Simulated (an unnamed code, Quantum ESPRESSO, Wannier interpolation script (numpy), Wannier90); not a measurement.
# Li3Bi: intrinsic spin Hall effect, part 2 of 2

Wanted: a Wannier model of Li3Bi with spin–orbit coupling and its spin Hall conductivity.

Quantum ESPRESSO and Wannier90; PBEsol, plane waves, spinors with spin–orbit coupling; Wannier interpolation.

So far. Step 2 (SCF on spinors): The run, held to time reversal, converged; its Fermi energy lies at 6.47 eV on this program's zero.

## (7) Check of the interpolation

Level of this step: PBEsol plane-wave DFT on spinors with spin-orbit coupling, PseudoDojo norm-conserving fully relativistic potentials; Wannier interpolation (Wannier90).

Before any sum the model is held against the path.

Contents of w.win:

```
(the same file with)
geninterp = true
```

Started as:

```console
$ OMP_NUM_THREADS=1 postw90.x w > geninterp.out
```

Log:

```text
[excerpt: banners, tables of k-points and intermediate centres left out]
                                    SYSTEM
                                    ------
                              Lattice Vectors (Ang)
                    a_1     0.000000   3.345496   3.345496
                    a_2     3.345496   0.000000   3.345496
                    a_3     3.345496   3.345496   0.000000
                   Unit Cell Volume:      74.88789  (Ang^3)
                        Reciprocal-Space Vectors (Ang^-1)
                    b_1    -0.939051   0.939051   0.939051
                    b_2     0.939051  -0.939051   0.939051
                    b_3     0.939051   0.939051  -0.939051
 *----------------------------------------------------------------------------*
 |   Site       Fractional Coordinate          Cartesian Coordinate (Ang)     |
 +----------------------------------------------------------------------------+
 | li   1   0.75000   0.75000   0.75000   |    5.01824   5.01824   5.01824    |
 | li   2   0.50000   0.50000   0.50000   |    3.34550   3.34550   3.34550    |
 | li   3   0.25000   0.25000   0.25000   |    1.67275   1.67275   1.67275    |
 | bi   1   0.00000   0.00000   0.00000   |    0.00000   0.00000   0.00000    |
 *----------------------------------------------------------------------------*
 *-------------------------------- POSTW90 -----------------------------------*
 |  Number of Wannier Functions               :                32             |
 |  Number of electrons per state             :                 1             |
 |  Scissor shift applied to conduction bands :             0.000             |
 |  Number of valence bands                   :       not defined             |
 |  Fermi energy (eV)                         :             0.000             |
[... cut ...]
 |  Global interpolation k-points defined     :                 F             |
 *----------------------------------------------------------------------------*
 *----------------------------------------------------------------------------*
 *------------------------Generic Band Interpolation--------------------------*
 |  Compute Properties at given k-points      :                 T             |
 |  Calculate band gradients                  :                 F             |
 |  Write data into a single file             :                 T             |
 *----------------------------------------------------------------------------*
 *---------------------------------- K-MESH ----------------------------------*
 +----------------------------------------------------------------------------+
 |                    Distance to Nearest-Neighbour Shells                    |
 |                    ------------------------------------                    |
 |          Shell             Distance (Ang^-1)          Multiplicity         |
 |          -----             -----------------          ------------         |
 +----------------------------------------------------------------------------+
 | The b-vectors are chosen automatically                                     |
 | The following shells are used:                       1                     |
 +----------------------------------------------------------------------------+
 |                        Shell   # Nearest-Neighbours                        |
 |                        -----   --------------------                        |
 |                          1               8                                 |
 +----------------------------------------------------------------------------+
 | Completeness relation is fully satisfied [Eq. (B1), PRB 56, 12847 (1997)]  |
 +----------------------------------------------------------------------------+
 |                  b_k Vectors (Ang^-1) and Weights (Ang^2)                  |
 |                  ----------------------------------------                  |
 |            No.         b_k(x)      b_k(y)      b_k(z)        w_b           |
 |            ---        --------------------------------     --------        |
 +----------------------------------------------------------------------------+
 |                           b_k Directions (Ang^-1)                          |
 |                           -----------------------                          |
 |            No.           x           y           z                         |
 |            ---        --------------------------------                     |
 +----------------------------------------------------------------------------+
 Reading restart information from file w.chk :
 written on   at 20:21:57 ... done
 *---------------------------------------------------------------------------*
 |                      Generic Band Interpolation routines                  |
 *---------------------------------------------------------------------------*
 |                                All done.                                  |
 *---------------------------------------------------------------------------*
 *===========================================================================*
 *===========================================================================*
 All done: postw90 exiting
```

Wannier model against the run's bands. The electronic bands at the labelled points (eV, zero at the Fermi level; # counts the bands kept):

```csv
point,#1,#2,#3,#4,#5,#6,#7,#8
Γ,-1.89,-1.89,0.14,0.14,0.14,0.14,0.61,0.61
halfway,-3.28,-3.28,-2.11,-2.11,-1.67,-1.67,1.47,1.47
X,-4.02,-4.02,-2.72,-2.72,-2.12,-2.12,-0.27,-0.27
halfway,-4.02,-4.02,-2.89,-2.89,-2.23,-2.23,0.13,0.13
U,-4.04,-4.04,-3.19,-3.19,-2.12,-2.12,0.70,0.70
halfway,-4.04,-4.04,-3.08,-3.08,-2.50,-2.50,2.26,2.26
K,-4.04,-4.04,-3.19,-3.19,-2.12,-2.12,0.70,0.70
halfway,-3.60,-3.60,-2.36,-2.36,-0.68,-0.68,1.78,1.78
Γ,-1.89,-1.89,0.14,0.14,0.14,0.14,0.61,0.61
halfway,-3.49,-3.49,-1.45,-1.45,-0.41,-0.41,1.29,1.29
L,-4.24,-4.24,-1.65,-1.65,-0.54,-0.54,1.11,1.11
```

The same for DFT:

```csv
point,#1,#2,#3,#4,#5,#6,#7,#8
Γ,-1.89,-1.89,0.14,0.14,0.14,0.14,0.61,0.61
X,-4.15,-4.15,-2.86,-2.86,-2.30,-2.30,-0.03,-0.03
U,-4.06,-4.06,-3.21,-3.21,-2.17,-2.17,0.76,0.76
K,-4.06,-4.06,-3.21,-3.21,-2.17,-2.17,0.76,0.76
Γ,-1.89,-1.89,0.14,0.14,0.14,0.14,0.61,0.61
L,-4.46,-4.46,-1.72,-1.72,-0.61,-0.61,1.20,1.20
```

This step gave:

| Property | Result |
| --- | --- |
| miss along the path near the Fermi energy, r.m.s. | 0.1293 eV |
| miss along the path near the Fermi energy, largest | 0.3405 eV |

## (8) Berry-phase sums

The spin Berry curvature peaks sharply where spin–orbit coupling splits states near the Fermi energy, so the sum is repeated on finer meshes, and a temperature smooths the occupation step.

A script takes Wannier90's subspace and gauge as they are, with no iterations of its own, and reads the exact spin matrices. Pairs of states closer than 0.02 eV are damped in the spin and orbital sums (the key broadening serves the optics alone). Meshes are rounded to multiples of the Wannier mesh, and the results are averaged over the point group, which imposes its zeros and equalities. The key l_leaves_out drops the listed p shells from the orbital operator. 

Contents of berry.in:

```
seed = w
model = wannier90
reduce_mesh = true
fermi_energy = 6.46594
temperature = 100
threads = 4
electrons = 8
meshes = 24 24 24  54 54 54  81 81 81
outer_window = -4.82 30.26
frozen_window = -4.82 8.47
l_leaves_out = 2 4 6  # p shells of the metals
broadening = 0.05
```

Started as:

```console
$ python berry.py berry.in
```

Log:

```text
Wannier interpolation of Berry-phase quantities

 bands 66, functions 32, k-points 27 (3 3 3), neighbours 8
 states in the outer window: 54 to 64; frozen: 10 to 10
 subspace: Omega_I = 33.3766 A^2 [...]; least singular value of the projections 4.54e-01; [...]; share on the trial orbitals 0.9675
 total spread 54.9949 A^2
   n      centre (A)                     spread (A^2)
   1    5.0182    5.0182    5.0182     1.9693
   2    5.0182    5.0182    5.0182     1.9693
   3    5.0182    5.0182    5.0182     1.6752
   4    5.0182    5.0182    5.0182     1.6752
   5    5.0182    5.0182    5.0182     1.6752
   6    5.0182    5.0182    5.0182     1.6752
[...]
sums are averaged over 96 operations of the point group (48 with time reversal)
 Fermi level of the model for 8 electrons at 100 K: 6.3424 eV (-124 meV from the typed one)
 model ready after 3 s

 anomalous Hall conductivity at the Fermi level (S/cm)
   mesh            T = 0: yz          zx          xy    |  T: yz          zx          xy       seconds   points summed
   24   24   24          0.0         0.0         0.0  |         0.0         0.0         0.0       9.3     13824
   54   54   54          0.0         0.0         0.0  |         0.0         0.0         0.0       3.7      5265
   81   81   81          0.0         0.0         0.0  |         0.0         0.0         0.0      10.1     15120
 mesh 24 24 24: spin Hall z:xy x:yz y:zx      62.2      62.2      62.2; orbital    -106.9    -106.9    -106.9; Nernst   0.000   0.000   0.000
 mesh 54 54 54: spin Hall z:xy x:yz y:zx      70.2      70.2      70.2; orbital     -98.3     -98.3     -98.3; Nernst   0.000   0.000   0.000
 mesh 81 81 81: spin Hall z:xy x:yz y:zx      67.9      67.9      67.9; orbital    -101.0    -101.0    -101.0; Nernst   0.000   0.000   0.000
 largest part removed by the averaging on the shifted mesh 24 24 24 (noise of model and mesh): ahc 0, shc 4, ohc 5

 at the Fermi level, T = 100 K: states below 8.000, density of states 0.164 /eV a cell
[...]
plasma energies xx yy zz (eV):    1.184    1.184    1.184
[...]
spin Hall conductivity ((hbar/e) S/cm); rows current, columns field
   x         0.0        0.0        0.0
             0.0        0.0       67.9
             0.0      -67.9        0.0
   y         0.0        0.0      -67.9
             0.0        0.0        0.0
            67.9        0.0        0.0
   z         0.0       67.9        0.0
           -67.9        0.0        0.0
             0.0        0.0        0.0
 orbital (atom-centred) Hall conductivity ((hbar/e) S/cm); rows current, columns field
   x         0.0        0.0        0.0
             0.0        0.0     -101.0
             0.0      101.0        0.0
   y         0.0        0.0      101.0
             0.0        0.0        0.0
          -101.0        0.0        0.0
   z         0.0     -101.0        0.0
           101.0        0.0        0.0
             0.0        0.0        0.0
[...]
done after 26 s
```

The job ended after 26 s (4 threads; peak memory 0.2 GiB; 1.7 min of CPU time).

The model misses the run's bands near the Fermi energy by more than 50 meV r.m.s. or 400 meV, so its sums are not taken as properties.

This step gave:

```yaml
least_singular_value_of_the_projections: 0.4541
miss_along_the_path_near_the_fermi_energy_r_m_s: 0.1293 eV
miss_along_the_path_near_the_fermi_energy_largest: 0.3405 eV
```

## (9) Spin Hall conductivity by postw90

postw90 gives one component by its own formula, as a check of size and sign.

Contents of w.win:

```
(the same file with)
berry = true
berry_task = shc
shc_method = qiao
berry_kmesh = 18 18 18
shc_alpha = 1
shc_beta = 2
shc_gamma = 3
kubo_adpt_smr = false
kubo_smr_fixed_en_width = 0.02
fermi_energy_min = 5.4659
fermi_energy_max = 7.4659
fermi_energy_step = 0.1
```

Started as:

```console
$ OMP_NUM_THREADS=1 mpirun -n 4 postw90.x w > shc.out
```

Log:

```text
[excerpt: banners, tables of k-points and intermediate centres left out]
                                    SYSTEM
                                    ------
                              Lattice Vectors (Ang)
                    a_1     0.000000   3.345496   3.345496
                    a_2     3.345496   0.000000   3.345496
                    a_3     3.345496   3.345496   0.000000
                   Unit Cell Volume:      74.88789  (Ang^3)
                        Reciprocal-Space Vectors (Ang^-1)
                    b_1    -0.939051   0.939051   0.939051
                    b_2     0.939051  -0.939051   0.939051
                    b_3     0.939051   0.939051  -0.939051
 *----------------------------------------------------------------------------*
 |   Site       Fractional Coordinate          Cartesian Coordinate (Ang)     |
 +----------------------------------------------------------------------------+
 | li   1   0.75000   0.75000   0.75000   |    5.01824   5.01824   5.01824    |
 | li   2   0.50000   0.50000   0.50000   |    3.34550   3.34550   3.34550    |
 | li   3   0.25000   0.25000   0.25000   |    1.67275   1.67275   1.67275    |
 | bi   1   0.00000   0.00000   0.00000   |    0.00000   0.00000   0.00000    |
 *----------------------------------------------------------------------------*
 *-------------------------------- POSTW90 -----------------------------------*
 |  Number of Wannier Functions               :                32             |
 |  Number of electrons per state             :                 1             |
 |  Scissor shift applied to conduction bands :             0.000             |
 |  Number of valence bands                   :       not defined             |
 |  Fermi energy     :      21 steps from    5.466 to    7.466 eV             |
[... cut ...]
 | Completeness relation is fully satisfied [Eq. (B1), PRB 56, 12847 (1997)]  |
 +----------------------------------------------------------------------------+
 |                  b_k Vectors (Ang^-1) and Weights (Ang^2)                  |
 |                  ----------------------------------------                  |
 |            No.         b_k(x)      b_k(y)      b_k(z)        w_b           |
 |            ---        --------------------------------     --------        |
 +----------------------------------------------------------------------------+
 |                           b_k Directions (Ang^-1)                          |
 |                           -----------------------                          |
 |            No.           x           y           z                         |
 |            ---        --------------------------------                     |
 +----------------------------------------------------------------------------+
 Reading restart information from file w.chk :
 written on   at 20:21:57 ... done
 Reading overlaps from w.mmn in get_AA_R
 Computed and read Wannier centres different. This can happen for guiding_centres=T
 Reading spin matrices from w.spn in get_SS_R : Created
 Reading spin matrices from w.spn in get_SHC_R : Created
 Reading overlaps from w.mmn in get_SHC_R
 Properties calculated in module  b e r r y
   * Spin Hall Conductivity
     Qiao's SHC (Phys.Rev.B 98.214402)
     Fermi energy scan
 Calculation started
   k-points       wall      diff
 Interpolation grid: 18 18 18
 Using fixed smearing
       fixed smearing width    0.020 eV
 Output data files related to Spin Hall conductivity:
   * w-shc-fermiscan.dat
 All done: postw90 exiting
```

T = 0 K, mesh [18, 18, 18]. Table of spin Hall conductivity, z:xy by shift of the Fermi energy, zero at the Fermi energy typed for the model:

```csv
shift of the Fermi energy (eV),"spin Hall conductivity, z:xy ((hbar/e) S/cm)"
-1.000,317
-0.900,279
-0.800,237
-0.700,128
-0.600,104
-0.500,72.9
-0.400,181
-0.300,141
-0.200,127
-0.100,-24.1
0.000,-37.1
0.100,-52.3
0.200,-64.4
0.300,-63.6
0.400,-62.9
0.500,-62.9
0.600,-63.1
0.700,-50.5
0.800,-51.3
0.900,-51.9
1.000,-42.8
```

The scan is centred on the Fermi energy typed for the model. At zero temperature and on this coarse mesh it is a rough check.

## (10) Outcome

```
Hall conductivities : none obtained
```

**Reading.** No Hall value is taken from this chain: the model missed its limits, as told above.

[Logs and program files are shortened in this print: banners, set-up blocks, solver, clock and traceback lines can be left out without a mark of their own.]

[Logs are printed without paths, hosts, clocks, repeated set-up lines and the standing remarks that a program may print on its own settings, such as how far it seeks lower states.]

[Hosts, paths, dates, database ids (printed as entryN), source tags and the programs' standing remarks are cut or masked in the printed files.]

[Where a cell is said to come from a database of computed structures, the database is the Materials Project.]

[Lattice constants of own cells that a recipe calls measured were typed without a cited source.]

[This study's Quantum ESPRESSO runs used version 7.5.]
